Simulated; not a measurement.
# Straining Ta2O5 (Pbam): density functionals against G0W0, part 2 of 5

Does the cheap functional get the change of gap under strain right for Ta2O5 (Pbam)?

A semilocal functional, HSE06 and G0W0, plane waves, PAW. Known limits of the many-body steps: not at the basis limit; no spin-orbit coupling; coarse k mesh.

So far. Step 4 (Unstrained: LDA): The gap is indirect, with the least direct gap 0.34 eV higher.

### Step 5. Unstrained: G0W0

Now the one-shot GW correction: screening in the RPA, then the self-energy of the levels asked for. This step takes PAW set soft_1 files.

This step: G0W0 on LDA, plane waves, PAW; PAW set soft_1.

Contents of input.yaml:

```yaml
crystal:
  lattice:
    - [5.998265, 0.0, 0.0]
    - [0.0, 10.407003, 0.0]
    - [0.0, 0.0, 3.681883]
  atoms:
    - { symbol: Ta, position: [0.1954846875, 0.8571782369, 0.5] }
    - { symbol: Ta, position: [0.8045153125, 0.1428217631, 0.5] }
    - { symbol: Ta, position: [0.6954846875, 0.6428217631, 0.5] }
    - { symbol: Ta, position: [0.3045153125, 0.3571782369, 0.5] }
    - { symbol: O, position: [0.2633727839, 0.8910652285, 0.0] }
    - { symbol: O, position: [0.7366272161, 0.1089347715, 0.0] }
    - { symbol: O, position: [0.7633727839, 0.6089347715, 0.0] }
    - { symbol: O, position: [0.2366272161, 0.3910652285, 0.0] }
    - { symbol: O, position: [0.5006906004, 0.7755618602, 0.5] }
    - { symbol: O, position: [0.4993093996, 0.2244381398, 0.5] }
    - { symbol: O, position: [0.0006906004, 0.7244381398, 0.5] }
    - { symbol: O, position: [0.9993093996, 0.2755618602, 0.5] }
    - { symbol: O, position: [0.0, 0.0, 0.5] }
    - { symbol: O, position: [0.5, 0.5, 0.5] }
kpoints:
  mp_grid: { grid: [2, 2, 4] }
hamiltonian:
  xc: lda
  pseudopotentials: { kind: paw, paw: { folder: soft_1 }, xc_functional: pbe }
scf:
  occupations: { method: fixed }
gw:
  n_empty_bands: 864
  ecut_chi: 140
  qp_bands: [v4, c4]
  qp_kpoints: band_edges
  screening: { model: contour_deformation }
```

On the command line:

```sh
$ dft run input.yaml --threads 2 --pin off --max-ram 92160MiB --backend cuda --events-out ev --progress --plain --runs-dir out --devices 1 --max-vram 13GiB
```

Numbers of over 12 decimals in the logs are rounded to 6 here.

Output:

```text
GPUs: using 1 of 1 available (devices: 1).
[...]
GPU FFT provider: cuFFT
GPU libraries: cuBLAS 13.8.2, cuFFT 12.4.0, cuSOLVER 12.3.4
Crystal: 14 atoms, lattice volume = 229.838 Å³
Basis set: ecut = 420 eV, 4503 PW (Γ)
Bands: 70, of which v1, the nominal top of the filled ones, is band 56 counted from 1 (55 counted from 0)
Symmetry: 8 space group operations
[...]
k-points: 12 of 16
[...]
GPU buffer pool allocated for 81000 grid points (all kernels)
[...]
SCF iter   1: F=—  HF=-44301.688178 eV  |F-HF|=—  |Δ(HF+E_count)|=         —  Δρ=6.13e-2  dr2=8.76e0  ethr=3.10e-3  ⟨swp⟩=4.5  Hψ=2680  notcnv=0  defer=126
[...]
SCF iter  11: F=-44299.057589 eV  HF=-44299.057589 eV  |F-HF|=3.65e-9  |Δ(HF+E_count)|=   6.43e-8  Δρ=2.14e-6  dr2=1.21e-8  ethr=8.93e-11  ⟨swp⟩=1.0  Hψ=2063  notcnv=0
SCF 1 converged in 11 iterations: F = -44299.057589 eV  dr2 = 1.21e-8
[...]
0    53      3.3708   -26.2624     4.2481   -21.4363  0.7433     2.7873     2.7928  root
     0    54      3.5933   -25.2648     4.4819   -20.2197  0.7246     3.0239     3.0301  root
     0    55      3.6901   -26.5998     4.3466   -21.6838  0.7414     3.1155     3.1207  root
     0    56      3.7108   -25.5386     4.3861   -20.6052  0.7292     3.1579     3.1634  root
     0    57      7.3045   -13.6340    -4.4690   -19.3320  0.7944     8.5530     8.5334  root
     0    58      7.7842   -13.9374    -4.6071   -19.8054  0.7892     9.0677     9.0450  root
     0    59      7.8468   -13.0139    -4.5782   -18.8917  0.7952     9.1701     9.1463  root
     0    60      8.4854   -12.8015    -4.4304   -18.5089  0.7934     9.7858     9.7624  root
[...]
11    57      8.8696   -14.0910    -4.7756   -20.2548  0.7798    10.2903    10.2578  root
    11    58      8.8696   -14.0910    -4.7756   -20.2548  0.7798    10.2903    10.2578  root
    11    59      9.4635   -14.8039    -4.5709   -20.7361  0.7655    10.8592    10.8249  root
    11    60      9.4635   -14.8039    -4.5709   -20.7361  0.7655    10.8592    10.8249  root
[key lines of the parts left out:]
SCF converged after 11 iterations
Free energy (F): -44299.057589 eV
Fermi energy:    4.534908 eV
```

Wall time 1.7 min (1 × NVIDIA H100 80GB HBM3 (shared by 6 runs) with 2 threads of AMD EPYC 7R13 (Zen 3), shared host); peak memory 3.2 GiB.

Numbers from this step:

```yaml
bands_summed: 920
rpa_eps_infinity_on_this_mesh_eigenvalues: 3.657, 3.697, 4.733
plane_waves_in_the_screening_matrix: 885
q_points_in_the_mesh: 16
g0w0_gap_on_the_mesh: 4.508 eV
k_of_the_valence_top: 0, 0, -0.5
k_of_the_conduction_bottom: 0, 0, 0
starting_gap_on_the_mesh: 2.770 eV
z_at_the_valence_top: 0.7318
z_at_the_conduction_bottom: 0.7944
least_direct_g0w0_gap_on_the_computed_points: 4.848 eV
```

The gap on the mesh goes from 2.77 eV to 4.51 eV, a correction of +1.74 eV. Between the two edge states, bare exchange in place of the xc potential would open the gap by 10.66 eV, and correlation takes back 8.92 eV.

### Step 6. Unstrained: HSE06

The screened hybrid is the usual rung above semilocal functionals: a quarter of exact exchange, cut off beyond a few ångström.

This step: DFT, HSE06, plane waves, PAW; PAW set soft_1.

Edit input.yaml of step 5 so:

```diff
@@ -22,12 +22,25 @@
   mp_grid: { grid: [2, 2, 4] }
+  band_path:
+    path:
+      - [0.0, 0.0, 0.0]
+      - [0.5, 0.0, 0.0]
+      - [0.5, 0.5, 0.0]
+      - [0.0, 0.5, 0.0]
+      - [0.0, 0.0, 0.5]
+      - [0.5, 0.0, 0.5]
+      - [0.5, 0.5, 0.5]
+      - [0.0, 0.5, 0.5]
+      - [0.1, 0.0, 0.5]
+    npoints: 1
 hamiltonian:
-  xc: lda
-  pseudopotentials: { kind: paw, paw: { folder: soft_1 }, xc_functional: pbe }
+  xc: hse06
+  pseudopotentials: { kind: paw, paw: { folder: soft_1 } }
 scf:
   occupations: { method: fixed }
-gw:
-  n_empty_bands: 864
-  ecut_chi: 140
-  qp_bands: [v4, c4]
-  qp_kpoints: band_edges
-  screening: { model: contour_deformation }
+  n_extra_bands: 8
+output:
+  eigenvalues: true
+  write_density: true
+  write_potential: true
+  elf: true
+  volumetric_format: npy
```

Output:

```text
[...]
GPUs: using 1 of 1 available (devices: 1).
[...]
davidson cushion auto → on  (no smearing: the cushion is to keep the highest requested band from converging to the state above it; pin scf.eigensolver.cushion to override)
[...]
GPU FFT provider: cuFFT
GPU libraries: cuBLAS 13.8.2, cuFFT 12.4.0, cuSOLVER 12.3.4
Crystal: 14 atoms, lattice volume = 229.838 Å³
Basis set: ecut = 420 eV, 4503 PW (Γ)
[...]
E sigma→0 (E₀):  -45421.326006 eV
Fermi energy:    3.856477 eV
[...]
--- Band table (eV; the first three rows and the last of 12) ---
  k-point 0: bands = [... 52 lower, 2.6504, 2.8844, 2.9677, 3.0188, 8.2093, 8.7204, 8.7785, 9.4306, ... 4 higher]
  k-point 1: bands = [... 52 lower, 2.8586, 2.8633, 3.4086, 3.4942, 8.7289, 9.1527, 9.3610, 9.3898, ... 4 higher]
  k-point 2: bands = [... 52 lower, 2.8697, 3.1153, 3.7729, 3.8565, 8.5652, 9.0373, 9.7576, 10.1909, ... 4 higher]
  k-point 11: bands = [... 52 lower, 2.8724, 2.8724, 3.8263, 3.8263, 9.8619, 9.8619, 10.4732, 10.4732, ... 4 higher]
[key lines of the parts left out:]
Free energy (F): -45421.326006 eV
```

Wall time 61 s (1 × NVIDIA H100 80GB HBM3 (shared by 6 runs) with 2 threads); peak memory 1.5 GiB.

This step gave:

| Quantity | Value |
| --- | --- |
| gap | 4.352 eV |
| valence top at | k = (0.100, 0.000, 0.500) |
| conduction bottom at | Γ |
| least direct gap | 4.709 eV |

The gap stands +1.58 eV against LDA.

### Step 7. Hydrostatic +0.5 %: relaxing the ions

This step: DFT, LDA, plane waves, PAW; PAW set soft_1.

The cell differs from the one that the last finished run ended in (a 5.998 → 6.028 Å, b 10.407 → 10.459 Å, c 3.682 → 3.700 Å).

Edit input.yaml of step 6 so:

```diff
@@ -2,5 +2,5 @@
   lattice:
-    - [5.998265, 0.0, 0.0]
-    - [0.0, 10.407003, 0.0]
-    - [0.0, 0.0, 3.681883]
+    - [6.028256325, 0.0, 0.0]
+    - [0.0, 10.459038015, 0.0]
+    - [0.0, 0.0, 3.700292415]
   atoms:
@@ -21,23 +21,11 @@
 kpoints:
-  mp_grid: { grid: [2, 2, 4] }
-  band_path:
-    path:
-      - [0.0, 0.0, 0.0]
-      - [0.5, 0.0, 0.0]
-      - [0.5, 0.5, 0.0]
-      - [0.0, 0.5, 0.0]
-      - [0.0, 0.0, 0.5]
-      - [0.5, 0.0, 0.5]
-      - [0.5, 0.5, 0.5]
-      - [0.0, 0.5, 0.5]
-      - [0.1, 0.0, 0.5]
-    npoints: 1
+  mp_grid: { grid: [4, 2, 6] }
 hamiltonian:
-  xc: hse06
-  pseudopotentials: { kind: paw, paw: { folder: soft_1 } }
+  xc: lda
+  pseudopotentials: { kind: paw, paw: { folder: soft_1 }, xc_functional: pbe }
 scf:
-  occupations: { method: fixed }
-  n_extra_bands: 8
+  occupations: { method: fermi_dirac, width: 0.02 }
+relax:
+  f_tol: 0.01
 output:
-  eigenvalues: true
   write_density: true
```

Output:

```text
GPUs: using 1 of 1 available (devices: 1).
[...]
GPU FFT provider: cuFFT
GPU libraries: cuBLAS 13.8.2, cuFFT 12.4.0, cuSOLVER 12.3.4
Crystal: 14 atoms, lattice volume = 233.303 Å³
Basis set: ecut = 420 eV, 4559 PW (Γ)
Bands: 70, of which v1, the nominal top of the filled ones, is band 56 counted from 1 (55 counted from 0)
Symmetry: 8 space group operations
[...]
k-points: 24 of 48
[...]
- { symbol: O, position: [0.253712, 0.886851, 0.0] }
    - { symbol: O, position: [0.746288, 0.113149, 0.0] }
    - { symbol: O, position: [0.753712, 0.613149, 0.0] }
    - { symbol: O, position: [0.246288, 0.386851, 0.0] }
    - { symbol: O, position: [0.492932, 0.775757, 0.5] }
    - { symbol: O, position: [0.507068, 0.224243, 0.5] }
    - { symbol: O, position: [-0.00706823, 0.724243, 0.5] }
    - { symbol: O, position: [1.007068, 0.275757, 0.5] }
    - { symbol: O, position: [0, 0, 0.5] }
    - { symbol: O, position: [0.5, 0.5, 0.5] }
[key lines of the parts left out:]
SCF converged after 4 iterations
Free energy (F): -44299.057188 eV
Fermi energy:    5.767709 eV
```

The job ended after 22 s (1 × NVIDIA H100 80GB HBM3 (shared by 6 runs) with 2 threads; peak memory 1.1 GiB).

The steps of the relaxation:

| step | energy less that of the first step (eV) | largest force component (eV/Å) |
| --- | --- | --- |
| 1 | 0.0000 | 0.2126 |
| 2 | -0.0262 | 0.0545 |
| 3 | -0.0293 | 0.0279 |
| 4 | -0.0301 | 0.0389 |
| 5 | -0.0301 | 0.0100 |
| 6 | -0.0301 | 0.0002 |

The run keeps the 8 symmetry operations that it works with, so distortions that break them were not tested.

The atoms that moved most (Å):

| atom | dx | dy | dz | length |
| --- | --- | --- | --- | --- |
| O6 | 0.058 | 0.044 | 0.000 | 0.073 |
| O7 | -0.058 | 0.044 | 0.000 | 0.073 |
| O8 | 0.058 | -0.044 | 0.000 | 0.073 |
| O5 | -0.058 | -0.044 | 0.000 | 0.073 |
| O10 | 0.047 | -0.002 | 0.000 | 0.047 |
| O11 | -0.047 | -0.002 | 0.000 | 0.047 |
| O9 | -0.047 | 0.002 | 0.000 | 0.047 |
| O12 | 0.047 | 0.002 | 0.000 | 0.047 |

Final coordinates:

```cif
data_structure
_symmetry_space_group_name_H-M 'P 1'
_symmetry_Int_Tables_number 1
_cell_length_a 6.0283
_cell_length_b 10.4590
_cell_length_c 3.7003
_cell_angle_alpha 90.000
_cell_angle_beta 90.000
_cell_angle_gamma 90.000
_cell_volume 233.30
loop_
_atom_site_label
_atom_site_type_symbol
_atom_site_fract_x
_atom_site_fract_y
_atom_site_fract_z
_atom_site_occupancy
Ta1 Ta 0.18870 0.85538 0.50000 1
Ta2 Ta 0.81130 0.14462 0.50000 1
Ta3 Ta 0.68870 0.64462 0.50000 1
Ta4 Ta 0.31130 0.35538 0.50000 1
O5 O 0.25371 0.88685 0.00000 1
O6 O 0.74629 0.11315 0.00000 1
O7 O 0.75371 0.61315 0.00000 1
O8 O 0.24629 0.38685 0.00000 1
O9 O 0.49293 0.77576 0.50000 1
O10 O 0.50707 0.22424 0.50000 1
O11 O 0.99293 0.72424 0.50000 1
O12 O 0.00707 0.27576 0.50000 1
O13 O 0.00000 0.00000 0.50000 1
O14 O 0.50000 0.50000 0.50000 1
```

### Step 8. Hydrostatic +0.5 %: LDA

Contents of input.yaml:

```yaml
crystal:
  lattice:
    - [6.028256325, 0.0, 0.0]
    - [0.0, 10.459038015, 0.0]
    - [0.0, 0.0, 3.700292415]
  atoms:
    - { symbol: Ta, position: [0.188695512, 0.8553797085, 0.5] }
    - { symbol: Ta, position: [0.811304488, 0.1446202915, 0.5] }
    - { symbol: Ta, position: [0.688695512, 0.6446202915, 0.5] }
    - { symbol: Ta, position: [0.311304488, 0.3553797085, 0.5] }
    - { symbol: O, position: [0.2537121594, 0.8868505263, 0.0] }
    - { symbol: O, position: [0.7462878406, 0.1131494737, 0.0] }
    - { symbol: O, position: [0.7537121594, 0.6131494737, 0.0] }
    - { symbol: O, position: [0.2462878406, 0.3868505263, 0.0] }
    - { symbol: O, position: [0.4929317676, 0.7757570208, 0.5] }
    - { symbol: O, position: [0.5070682324, 0.2242429792, 0.5] }
    - { symbol: O, position: [-0.0070682324, 0.7242429792, 0.5] }
    - { symbol: O, position: [1.0070682324, 0.2757570208, 0.5] }
    - { symbol: O, position: [0.0, 0.0, 0.5] }
    - { symbol: O, position: [0.5, 0.5, 0.5] }
kpoints:
  mp_grid: { grid: [4, 2, 6] }
  band_path:
    path:
      - [0.0, 0.0, 0.0]
      - [0.5, 0.0, 0.0]
      - [0.5, 0.5, 0.0]
      - [0.0, 0.5, 0.0]
      - [0.0, 0.0, 0.5]
      - [0.5, 0.0, 0.5]
      - [0.5, 0.5, 0.5]
      - [0.0, 0.5, 0.5]
      - [0.1, 0.0, 0.5]
    npoints: 1
hamiltonian:
  xc: lda
  pseudopotentials: { kind: paw, paw: { folder: soft_1 }, xc_functional: pbe }
scf:
  occupations: { method: fermi_dirac, width: 0.02 }
  n_extra_bands: 8
output:
  eigenvalues: true
  forces: true
  stress: true
```

Output:

```text
[...]
GPUs: using 1 of 1 available (devices: 1).
[...]
GPU FFT provider: cuFFT
GPU libraries: cuBLAS 13.8.2, cuFFT 12.4.0, cuSOLVER 12.3.4
Crystal: 14 atoms, lattice volume = 233.303 Å³
Basis set: ecut = 420 eV, 4559 PW (Γ)
Bands: 64, of which v1, the nominal top of the filled ones, is band 56 counted from 1 (55 counted from 0)
Symmetry: 8 space group operations
[...]
k-point 0: bands = [... 52 lower, 3.2229, 3.4168, 3.5365, 3.5545, 7.1124, 7.6089, 7.7215, 8.2769, ... 4 higher]
  k-point 1: bands = [... 52 lower, 3.4103, 3.4439, 3.6412, 3.7299, 7.7227, 7.7362, 8.0243, 8.1330, ... 4 higher]
  k-point 2: bands = [... 52 lower, 3.4525, 3.6371, 4.1830, 4.2398, 7.5773, 7.9669, 8.3663, 8.6492, ... 4 higher]
  k-point 23: bands = [... 52 lower, 3.4936, 3.4936, 4.3665, 4.3665, 8.7490, 8.7490, 9.3721, 9.3721, ... 4 higher]
[key lines of the parts left out:]
SCF converged after 11 iterations
Free energy (F): -44299.057188 eV
Fermi energy:    5.767705 eV
P = ⅓ Tr σ = -1.1254 GPa (-11.254 kbar)
```

It took 5.4 s on 1 × NVIDIA H100 80GB HBM3 (shared by 6 runs) with 2 threads; peak memory 0.99 GiB.

This step gave:

| Property | Result |
| --- | --- |
| pressure | -1.125 GPa |
| gap | 2.722 eV |
| valence top at | k = (0.100, 0.000, 0.500) |
| conduction bottom at | Γ |
| least direct gap | 3.154 eV |

The gap is indirect, with the least direct gap 0.43 eV higher.

### Step 9. Hydrostatic +0.5 %: G0W0

This step: G0W0 on LDA, plane waves, PAW; PAW set soft_1.

input.yaml, the sections that differ from step 8:

```yaml
kpoints:
  mp_grid: { grid: [2, 2, 4] }
scf:
  occupations: { method: fixed }
gw:
  n_empty_bands: 864
  ecut_chi: 140
  qp_bands: [v4, c4]
  qp_kpoints: band_edges
  screening: { model: contour_deformation }
# crystal, hamiltonian: as in step 8
# output: removed
```

Output:

```text
GPUs: using 1 of 1 available (devices: 1).
[...]
GPU FFT provider: cuFFT
GPU libraries: cuBLAS 13.8.2, cuFFT 12.4.0, cuSOLVER 12.3.4
Crystal: 14 atoms, lattice volume = 233.303 Å³
Basis set: ecut = 420 eV, 4559 PW (Γ)
Bands: 70, of which v1, the nominal top of the filled ones, is band 56 counted from 1 (55 counted from 0)
Symmetry: 8 space group operations
[...]
k-points: 12 of 16
[...]
0    60      8.2752   -12.7573    -4.4078   -18.4453  0.7940     9.5788     9.5554  root
[...]
11    57      8.7470   -14.0853    -4.7818   -20.2652  0.7795    10.1785    10.1451  root
    11    58      8.7470   -14.0853    -4.7818   -20.2652  0.7795    10.1785    10.1451  root
    11    59      9.3715   -14.8242    -4.6066   -20.7937  0.7629    10.7704    10.7344  root
    11    60      9.3715   -14.8242    -4.6066   -20.7937  0.7629    10.7704    10.7344  root
[key lines of the parts left out:]
SCF converged after 11 iterations
Free energy (F): -44299.035417 eV
Fermi energy:    4.391976 eV
```

Run time: 81 s. Hardware: 1 × NVIDIA H100 80GB HBM3 (shared by 6 runs) with 2 threads; peak memory 3.3 GiB; 2.3 min of CPU time.

Numbers from this step:

| Quantity | Value |
| --- | --- |
| bands summed | 920 |
| RPA ε∞ on this mesh (eigenvalues) | 3.599, 3.650, 4.726 |
| plane waves in the screening matrix | 893 |
| G0W0 gap on the mesh | 4.463 eV |
| k of the valence top | 0, 0, -0.5 |
| k of the conduction bottom | 0, 0, 0 |
| starting gap on the mesh | 2.719 eV |
| least direct G0W0 gap on the computed points | 4.907 eV |

The gap on the mesh goes from 2.72 eV to 4.46 eV, a correction of +1.74 eV. Between the two edge states, bare exchange in place of the xc potential would open the gap by 10.65 eV, and correlation takes back 8.91 eV.

### Step 10. Hydrostatic +0.5 %: HSE06

This step: DFT, HSE06, plane waves, PAW; PAW set soft_1.

Edit input.yaml of step 9 so:

```diff
@@ -22,12 +22,25 @@
   mp_grid: { grid: [2, 2, 4] }
+  band_path:
+    path:
+      - [0.0, 0.0, 0.0]
+      - [0.5, 0.0, 0.0]
+      - [0.5, 0.5, 0.0]
+      - [0.0, 0.5, 0.0]
+      - [0.0, 0.0, 0.5]
+      - [0.5, 0.0, 0.5]
+      - [0.5, 0.5, 0.5]
+      - [0.0, 0.5, 0.5]
+      - [0.1, 0.0, 0.5]
+    npoints: 1
 hamiltonian:
-  xc: lda
-  pseudopotentials: { kind: paw, paw: { folder: soft_1 }, xc_functional: pbe }
+  xc: hse06
+  pseudopotentials: { kind: paw, paw: { folder: soft_1 } }
 scf:
   occupations: { method: fixed }
-gw:
-  n_empty_bands: 864
-  ecut_chi: 140
-  qp_bands: [v4, c4]
-  qp_kpoints: band_edges
-  screening: { model: contour_deformation }
+  n_extra_bands: 8
+output:
+  eigenvalues: true
+  write_density: true
+  write_potential: true
+  elf: true
+  volumetric_format: npy
```

Output:

```text
[...]
GPUs: using 1 of 1 available (devices: 1).
[...]
GPU FFT provider: cuFFT
GPU libraries: cuBLAS 13.8.2, cuFFT 12.4.0, cuSOLVER 12.3.4
Crystal: 14 atoms, lattice volume = 233.303 Å³
Basis set: ecut = 420 eV, 4559 PW (Γ)
Bands: 64, of which v1, the nominal top of the filled ones, is band 56 counted from 1 (55 counted from 0)
Symmetry: 8 space group operations
[...]
k-points: 12 of 16
[...]
E sigma→0 (E₀):  -45421.329399 eV
Fermi energy:    3.712541 eV
[...]
--- Band table (eV; the first three rows and the last of 12) ---
  k-point 0: bands = [... 52 lower, 2.5010, 2.7107, 2.8138, 2.8659, 8.0136, 8.5417, 8.6504, 9.2145, ... 4 higher]
  k-point 1: bands = [... 52 lower, 2.7083, 2.7338, 3.2644, 3.3398, 8.5929, 8.9605, 9.2008, 9.2165, ... 4 higher]
  k-point 2: bands = [... 52 lower, 2.7113, 2.9955, 3.6399, 3.7125, 8.4667, 8.8727, 9.6005, 10.1161, ... 4 higher]
  k-point 11: bands = [... 52 lower, 2.7661, 2.7661, 3.6853, 3.6853, 9.7413, 9.7413, 10.3905, 10.3905, ... 4 higher]
[key lines of the parts left out:]
Free energy (F): -45421.329399 eV
```

Run time: 64 s. Hardware: 1 × NVIDIA H100 80GB HBM3 (shared by 6 runs) with 2 threads; peak memory 1.5 GiB; 81 s of CPU time.

Numbers from this step:

```
gap                  : 4.300 eV
valence top at       : k = (0.100, 0.000, 0.500)
conduction bottom at : Γ
least direct gap     : 4.754 eV
```

The gap stands +1.58 eV against LDA.

(Part 2 of 5 ends here.)

[Paths, hosts, dates, memory and timing lines, banners, echoed tables and standing remarks are left out of the program output.]

[Logs are printed without paths, hosts, clocks, repeated set-up lines and the standing remarks that a program may print on its own settings, such as how far it seeks lower states.]

[Runs of the session that timed out or met a known fault of the program may be left out.]

[Cells called generated may have been cut or substituted from an entry of the Crystallography Open Database or the Materials Project.]

[Hosts, paths, dates, database ids (printed as entryN), source tags and the programs' standing remarks are cut or masked in the printed files.]
